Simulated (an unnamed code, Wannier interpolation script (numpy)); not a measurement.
# Spin Hall response of LaTe

How well does LaTe turn a charge current into a spin current?

Calculated with the unnamed code; PBE, plane waves, spinors with spin–orbit coupling; Wannier interpolation.

### Step 1. Set-up

Symmetry: Fm-3m, No. 225, cubic system. Conventional cell: a = 6.436 Å, b = 6.436 Å, c = 6.436 Å, α = 90.00°, β = 90.00°, γ = 90.00°. Nearest to La lie 6 Te at 3.22 Å. Nearest to Te lie 6 La at 3.22 Å. Farther neighbours and most contacts between anions are not listed.

The cell is taken from the Crystallography Open Database. 

### Step 2. SCF on spinors

Without spin–orbit coupling the spin Hall conductivity of a non-magnetic crystal vanishes, so the run uses two-component states. It also sets the energy scale for the windows of the Wannier step. A path through the zone is solved too, as a test for the model.

Contents of input.yaml:

```yaml
crystal:
  lattice:
    - [0.0, 3.218, 3.218]
    - [3.218, 0.0, 3.218]
    - [3.218, 3.218, 0.0]
  atoms:
    - { symbol: La, position: [0.0, 0.0, 0.0] }
    - { symbol: Te, position: [0.5, 0.5, 0.5] }
kpoints:
  mp_grid: { grid: [6, 6, 6] }
  band_path:
    path:
      - [0.0, 0.0, 0.0]
      - [0.5, 0.0, 0.5]
      - [0.625, 0.25, 0.625]
      - [0.375, 0.375, 0.75]
      - [0.0, 0.0, 0.0]
      - [0.5, 0.5, 0.5]
    npoints: 15
scf:
  occupations: { method: fermi_dirac, width: 0.05 }
  n_extra_bands: 27
  max_iter: 120
hamiltonian:
  xc: pbe
magnetization:
  noncollinear: true
  spin_orbit: true
output:
  write_bands: true
  eigenvalues: true
checkpoint:
  write: ck
```

Command:

```console
dft run input.yaml --threads 4 --pin off --max-ram 9216MiB --backend cpu --events-out ev --progress --plain --runs-dir out
```

Numbers of over 12 decimals in the logs are rounded to 6 here.

Output:

```text
scf.n_extra_bands = 27 over 27 filled bands (N_el = 27.0): the run solves 54 bands
Engine: dft, aarch64-unknown-linux-gnu
Pseudopotentials: kind: paw_fr
Pseudopotential: La, paw_fr, valence charge 11, recommended cutoff 420 eV (normal), La.paw#standard-fr
Pseudopotential: Te, paw_fr, valence charge 16, recommended cutoff 420 eV (normal), Te.paw#standard-fr
Functional definition: PBE
  parameter kappa = 0.804
  parameter beta = 0.066725
  exchange = pbe_x(kappa = kappa, mu = beta*pi^2/3)
  correlation = pbe_c(beta = beta)
non-collinear run that drives no moment, with spin-orbit: no starting moment large enough to seed its density (crystal.atoms[].spin), no starting occupations that ask for one, no magnetisation constraint and no magnetic field, so the semilocal B_xc is pinned to zero
Crystal: 2 atoms, lattice volume = 66.648 Å³
Basis set: ecut = 420 eV, 1291 PW (Γ)
Bands: 54, of which v1, the nominal top of the filled ones, is band 27 counted from 1 (26 counted from 0)
Symmetry: 48 space group operations + 48 with time reversal
Magnetic group: BNS 225.117 (UNI 1619), of the structure as read, at distance tolerance 4.1e-5 Å
k-points: 16 of 216
Projection manifold: j_resolved (fully-relativistic pseudo-atomic orbitals)
Non-local potential: La, projectors of the file, l = 0: 3, l = 1: 4, l = 2: 4, l = 3: 6
Non-local potential: Te, projectors of the file, l = 0: 2, l = 1: 4, l = 2: 4, l = 3: 4
PAW form: soft (Blöchl's): semilocal exchange-correlation on the pseudo side does not see the compensation charge
PAW one-centre angular grid: La, 590 points (default); XC on 64 Gauss nodes
PAW one-centre angular grid: Te, 590 points (default); XC on 64 Gauss nodes
Initial density: superposition of atomic densities (chi_scale 0.1, normalization cell, long waves kept (reshape's long-wave potential 0.00 eV rms))
Initial wavefunctions: pseudopotential atomic-orbital guess
Functional: x = pbe(κ = 0.804, μ = 0.219515), c = pbe(β = 0.066725)
SCF iter   1: F=—  HF=-13241.943714 eV  |F-HF|=—  |Δ(HF+E_count)|=         —  Δρ=4.05e-2  dr2=2.55e0  dr2_m=0.00e0 (ungated)  ethr=3.10e-3  |M|=0.00e0 ∫|m|=0.00e0 μB  |m|>n=0.0e0 m-floor=0.0e0 τ_xc=0.0e0  β_m=0.30  ⟨swp⟩=7.3  Hψ=2279  notcnv=0  defer=28
preconditioner: auto → none  [insulator: Δε(μ)=0.147 eV  Ē_g=6.541 eV  σ=0.050 eV  W_gap=0.50  n_scr=14 (ndim 8)  ℏωp=13.6 eV  f_vac=0.000  D(μ)=1.84/eV (n_scr^D=14)  ε∞_Penn≈5.4]
SCF iter   2: F=—  HF=-13241.311229 eV  |F-HF|=—  |Δ(HF+E_count)|=   6.32e-1  Δρ=1.70e-2  dr2=1.44e-1  dr2_m=0.00e0 (ungated)  ethr=3.10e-3  |M|=0.00e0 ∫|m|=0.00e0 μB  |m|>n=0.0e0 m-floor=0.0e0 τ_xc=0.0e0  β_m=0.30  ⟨swp⟩=3.9  Hψ=1034  notcnv=0  defer=80
SCF iter   3: F=—  HF=-13241.279461 eV  |F-HF|=—  |Δ(HF+E_count)|=   3.18e-2  Δρ=1.05e-2  dr2=5.02e-2  dr2_m=0.00e0 (ungated)  ethr=5.32e-4  |M|=0.00e0 ∫|m|=0.00e0 μB  |m|>n=0.0e0 m-floor=0.0e0 τ_xc=0.0e0  β_m=0.53  ⟨swp⟩=2.2  Hψ=570  notcnv=0  defer=86
SCF iter   4: F=—  HF=-13241.270098 eV  |F-HF|=—  |Δ(HF+E_count)|=   9.36e-3  Δρ=1.69e-3  dr2=2.30e-3  dr2_m=0.00e0 (ungated)  ethr=1.86e-4  |M|=0.00e0 ∫|m|=0.00e0 μB  |m|>n=0.0e0 m-floor=0.0e0 τ_xc=0.0e0  β_m=0.66  ⟨swp⟩=2.9  Hψ=757  notcnv=0  defer=86
SCF iter   5: F=—  HF=-13241.269890 eV  |F-HF|=—  |Δ(HF+E_count)|=   2.08e-4  Δρ=3.62e-4  dr2=9.79e-5  dr2_m=0.00e0 (ungated)  ethr=8.52e-6  |M|=0.00e0 ∫|m|=0.00e0 μB  |m|>n=0.0e0 m-floor=0.0e0 τ_xc=0.0e0  β_m=0.66  ⟨swp⟩=2.0  Hψ=685  notcnv=0  defer=86
SCF iter   6: F=—  HF=-13241.269870 eV  |F-HF|=—  |Δ(HF+E_count)|=   2.03e-5  Δρ=4.73e-5  dr2=1.02e-6  dr2_m=0.00e0 (ungated)  ethr=3.63e-7  |M|=0.00e0 ∫|m|=0.00e0 μB  |m|>n=0.0e0 m-floor=0.0e0 τ_xc=0.0e0  β_m=0.83  ⟨swp⟩=2.0  Hψ=543  notcnv=0  defer=86
SCF iter   7: F=-13241.269871 eV  HF=-13241.269871 eV  |F-HF|=9.41e-9  |Δ(HF+E_count)|=   7.15e-7  Δρ=3.67e-6  dr2=1.23e-8  dr2_m=0.00e0 (ungated)  ethr=3.70e-10  |M|=0.00e0 ∫|m|=0.00e0 μB  |m|>n=0.0e0 m-floor=0.0e0 τ_xc=0.0e0  ⟨swp⟩=10.2  Hψ=2121  notcnv=0
SCF 1 converged in 7 iterations: F = -13241.269871 eV  dr2 = 1.23e-8
  greatest PAW one-centre occupation: 0.997 electrons in one spin orbital (limit 2), on the Te atom at site 1 (counted from 0), in its partial waves of l = 2
NSCF: frozen V_eff on 76 k-points
SCF converged after 7 iterations
Magnetization: |M| = 0.0000 μB,  M = (+0.0000, +0.0000, +0.0000) μB
Absolute magnetization: 0.0000 μB (∫|m|)
  site 0: m = (+0.0000, +0.0000, +0.0000) μB, |m| = 0.0000 μB  (R = 1.33 Å)
  site 1: m = (+0.0000, +0.0000, +0.0000) μB, |m| = 0.0000 μB  (R = 1.33 Å)
Free energy (F): -13241.269871 eV
Harris-Foulkes:  -13241.269871 eV  (|F-HF|=9.41e-9)
Internal energy: -13241.263263 eV  (E = F + TS)
E sigma→0 (E₀):  -13241.266567 eV
Entropy (-TS):   -0.006608 eV (-3.304 meV/atom)
Fermi energy:    11.619611 eV
--- Per-component energies (eV) ---
  E_band       = -278.989365
  E_kinetic    = 373.679479
  E_local      = -1632.417075  (includes V_loc(G=0)·N_el)
  E_nonlocal   = -212.573755
  E_hartree    = 945.642934
  E_xc         = -264.239094
  E_vxc        = -252.578313  (∫ρ·V_xc dr)
  E_paw        = -10088.615624  (= ΣΔE_a)
  E_vpaw       = -446.389318  (= ΣTr[D̂ρ^β])
  E_aug_tail   = -0.000190  (compensation charges beyond the density's cutoff)
  E_ewald      = -2362.739939
  E_smearing   = -0.006608  (= −TS)
  E_closure    = -0.000000  (closes the sum)
  Σ components = -13241.269871   (vs F -13241.269871, Δ=0.00e0)
--- Band table (eV; the first three rows and the last of 16) ---
  k-point 0: bands = [... 23 lower, 9.5006, 9.5006, 9.5006, 11.5105, 11.5105, 11.5105, 11.5105, 11.6044, ... 23 higher]
  k-point 1: bands = [... 23 lower, 8.6366, 8.8795, 8.8795, 11.5893, 11.5893, 11.8406, 11.8406, 11.8813, ... 23 higher]
  k-point 2: bands = [... 23 lower, 7.7781, 8.1105, 8.1105, 11.9285, 11.9285, 12.4393, 12.4393, 12.4685, ... 23 higher]
  k-point 15: bands = [... 23 lower, 8.0086, 8.3346, 8.3346, 11.1730, 11.1730, 12.5132, 12.5132, 12.7048, ... 23 higher]
```

Run time: 13 s. Hardware: 4 threads of Arm Neoverse V1, shared host; peak memory 0.69 GiB.

In the SCF lines HF is the Harris–Foulkes energy and dr2 the Hartree energy of the density residual, in eV; the loop may stop once dr2 is under the threshold and the program's other checks hold. Hψ counts applications of the Hamiltonian.

This step gave:

| Item | Value |
| --- | --- |
| Fermi energy | 11.62 eV |

The run, held to time reversal, converged; its Fermi energy lies at 11.62 eV on this program's zero.

### Step 3. Wannier functions

Hall sums need up to millions of k-points, far too many to solve directly. Wannier functions carry the Hamiltonian from a coarse mesh to any point. States in the frozen window are kept exactly on the mesh, and the wide outer window gives the s and p orbitals states to project on.

Trial orbitals: La 6s, La 5d, La 4f, Te 5s and Te 5p (34 spinor functions). The windows are counted from the Fermi energy of the run before: outer to 11.4 eV above it, frozen to 1.6 eV.

input.yaml, the sections that differ from step 2:

```yaml
kpoints:
  mp_grid: { grid: [6, 6, 6] }
checkpoint:
  read: ck
output:
  wannier:
    kmesh: [4, 4, 4]
    projections:
      - { species: La, l: s, shell: 6 }
      - { species: La, l: d, shell: 5 }
      - { species: La, l: f, shell: 4 }
      - { species: Te, l: s, shell: 5 }
      - { species: Te, l: p, shell: 5 }
    seedname: w
    disentanglement: { window: [-0.91, 22.98], frozen_window: [-0.91, 13.18] }
# crystal, scf, hamiltonian, magnetization: as in step 2
```

Output:

```text
La: projections on atomic orbitals take those of the free atom [Kr 4d10] 4f0 5s2 5p6 5d1 6s2, of charge +0.00 (hamiltonian.pseudopotentials.projection_atoms); the dataset's partial waves leave at most 8.5e-6 of an orbital's norm unspanned inside its sphere
[...]
Crystal: 2 atoms, lattice volume = 66.648 Å³
Basis set: ecut = 420 eV, 1291 PW (Γ)
Bands: 54, of which v1, the nominal top of the filled ones, is band 27 counted from 1 (26 counted from 0)
Symmetry: 48 space group operations + 48 with time reversal
[...]
k-points: 16 of 216
Projection manifold: j_resolved (fully-relativistic pseudo-atomic orbitals)
[...]
Stability of the state it starts from, as read at its close in the noncollinear treatment: not read negative (Ritz values of 1 − χ₀K, real part plus size of imaginary part, from 0.91 to 1.4, by its mixing steps under the symmetry group of the SCF that read it)
[...]
iter 1 solved again at ethr=3.78e-7 eV; its pass at ethr=3.10e-3 eV (dr2=1.02e-4 eV) is discarded
SCF iter   1: F=—  HF=-13241.269871 eV  |F-HF|=—  |Δ(HF+E_count)|=         —  Δρ=4.16e-6  dr2=1.33e-8  dr2_m=0.00e0 (ungated)  ethr=3.78e-7  |M|=0.00e0 ∫|m|=0.00e0 μB  |m|>n=0.0e0 m-floor=0.0e0 τ_xc=0.0e0  β_m=0.30  ⟨swp⟩=3.2  Hψ=3411  notcnv=0
eigensolver tolerance schedule: the retry pair's looser diagonalisation over-reported the residual by 7683.27 of it (diagonalisation noise at 14.98 of the residual, at the tolerance the schedule requests for it); recorded, not acted on — ethr = c·dr2/N_el stays at c = 1.0e-1
[...]
SCF iter   2: F=—  HF=-13241.269871 eV  |F-HF|=—  |Δ(HF+E_count)|=   2.59e-7  Δρ=2.05e-6  dr2=1.19e-9  dr2_m=0.00e0 (ungated)  ethr=4.92e-11  |M|=0.00e0 ∫|m|=0.00e0 μB  |m|>n=0.0e0 m-floor=0.0e0 τ_xc=0.0e0  β_m=0.33  ⟨swp⟩=6.9  Hψ=1787  notcnv=0
SCF iter   3: F=-13241.269871 eV  HF=-13241.269871 eV  |F-HF|=4.66e-10  |Δ(HF+E_count)|=  5.86e-10  Δρ=1.29e-6  dr2=4.03e-10  dr2_m=0.00e0 (ungated)  ethr=4.42e-12  |M|=0.00e0 ∫|m|=0.00e0 μB  |m|>n=0.0e0 m-floor=0.0e0 τ_xc=0.0e0  ⟨swp⟩=1.1  Hψ=957  notcnv=0
SCF 1 converged in 3 iterations: F = -13241.269871 eV  dr2 = 4.03e-10
[...]
NSCF: frozen V_eff on 11 k-points
the Wannier pass solved 11 of the 64 points of its mesh, and has the states at the others by symmetry: states obtained by the crystal's operations at points that were solved too leave a residual of 3.66e-13 eV (read by the count's bands and the next), within 6.67e-6 eV
[...]
SCF converged after 3 iterations
Magnetization: |M| = 0.0000 μB,  M = (+0.0000, +0.0000, +0.0000) μB
Absolute magnetization: 0.0000 μB (∫|m|)
  site 0: m = (+0.0000, +0.0000, +0.0000) μB, |m| = 0.0000 μB  (R = 1.33 Å)
  site 1: m = (+0.0000, +0.0000, +0.0000) μB, |m| = 0.0000 μB  (R = 1.33 Å)
Free energy (F): -13241.269871 eV
[...]
Internal energy: -13241.263263 eV  (E = F + TS)
E sigma→0 (E₀):  -13241.266567 eV
Entropy (-TS):   -0.006608 eV (-3.304 meV/atom)
Fermi energy:    11.619639 eV
[...]
--- Band table (eV; the first three rows and the last of 16) ---
  k-point 0: bands = [... 23 lower, 9.5006, 9.5006, 9.5006, 11.5105, 11.5105, 11.5105, 11.5105, 11.6045, ... 23 higher]
  k-point 1: bands = [... 23 lower, 8.6366, 8.8795, 8.8795, 11.5893, 11.5893, 11.8406, 11.8406, 11.8813, ... 23 higher]
  k-point 2: bands = [... 23 lower, 7.7781, 8.1105, 8.1105, 11.9286, 11.9286, 12.4394, 12.4394, 12.4686, ... 23 higher]
  k-point 15: bands = [... 23 lower, 8.0086, 8.3346, 8.3346, 11.1731, 11.1731, 12.5132, 12.5132, 12.7049, ... 23 higher]
```

Run time: 14 s. Hardware: 4 threads; peak memory 0.72 GiB; 48 s of CPU time.

The run wrote the overlaps, projections and energies for the next step.

(Part 1 of 2 ends here.)

[Logs and program files are shortened in this print: banners, set-up blocks, solver, clock and traceback lines can be left out without a mark of their own.]

[Logs are printed without paths, hosts, clocks, repeated set-up lines and the standing remarks that a program may print on its own settings, such as how far it seeks lower states.]

[Hosts, paths, dates, database ids (printed as entryN), source tags and the programs' standing remarks are cut or masked in the printed files.]

[Where a cell is said to come from a database of computed structures, the database is the Materials Project.]

[Lattice constants of own cells that a recipe calls measured were typed without a cited source.]
